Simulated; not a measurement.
All by the program, PBE, independent particles, with spin-orbit coupling, without spin polarisation; meshes and broadenings differ.

Task: Order these by electronic dielectric constant ε∞ (mean of the axes), highest first.
A. CdF2 (Fm-3m), 13.0 Å³ an atom
B. CdI2 (P-3m1), 35.7 Å³ an atom
C. KI (Fm-3m), 44.1 Å³ an atom
D. CuI (F-43m), 27.9 Å³ an atom

Result: D (6.90), B (6.12), C (3.26), A (2.95).

For reference: CdI2, least direct gap 2.33 eV, ε∞ = 6.19 along the first axis, strongest peak along the first axis at 5.09 eV; CdF2, least direct gap 3.51 eV, ε∞ = 2.95 along the first axis, strongest peak along the first axis at 10.26 eV; KI, least direct gap 3.65 eV, ε∞ = 3.26 along the first axis, strongest peak along the first axis at 6.03 eV; CuI, least direct gap 0.97 eV, ε∞ = 6.90 along the first axis, strongest peak along the first axis at 6.82 eV.

Wall times in the study that this comes from, which may hold more runs than are used here (cutoff 420 eV), on shared hosts:

| run | level | formula | atoms | k-mesh | dense mesh | hardware | wall time |
| --- | --- | --- | --- | --- | --- | --- | --- |
| SCF and bands | PBE | CdI2 | 3 | 6×6×4 | – | 4 threads of Arm Neoverse V1 | 5.6 s |
| SCF and optical response | PBE, spin-orbit | CdI2 | 3 | 6×6×4 | 9×9×4 | 4 threads of Arm Neoverse V1 | 17 min |
| SCF and bands | PBE | CdF2 | 3 | 7×7×7 | – | 2 threads of Intel Xeon Platinum 8259CL at 2.50GHz (Skylake/Cascade Lake) | 9.9 s |
| SCF and optical response | PBE, spin-orbit | CdF2 | 3 | 7×7×7 | 10×10×10 | 2 threads of Intel Xeon Platinum 8259CL at 2.50GHz (Skylake/Cascade Lake) | 71 s |
| SCF and bands | PBE | KI | 2 | 6×6×6 | – | 4 threads of Intel Xeon Platinum 8488C (Sapphire Rapids) | 4.4 s |
| SCF and optical response | PBE, spin-orbit | KI | 2 | 6×6×6 | 6×6×6 | 4 threads of Intel Xeon Platinum 8488C (Sapphire Rapids) | 30 s |
| SCF and bands | PBE | CuI | 2 | 6×6×6 | – | 4 threads of Arm Neoverse V1 | 1.9 s |
| SCF and optical response | PBE, spin-orbit | CuI | 2 | 6×6×6 | 8×8×8 | 4 threads of Arm Neoverse V1 | 95 s |
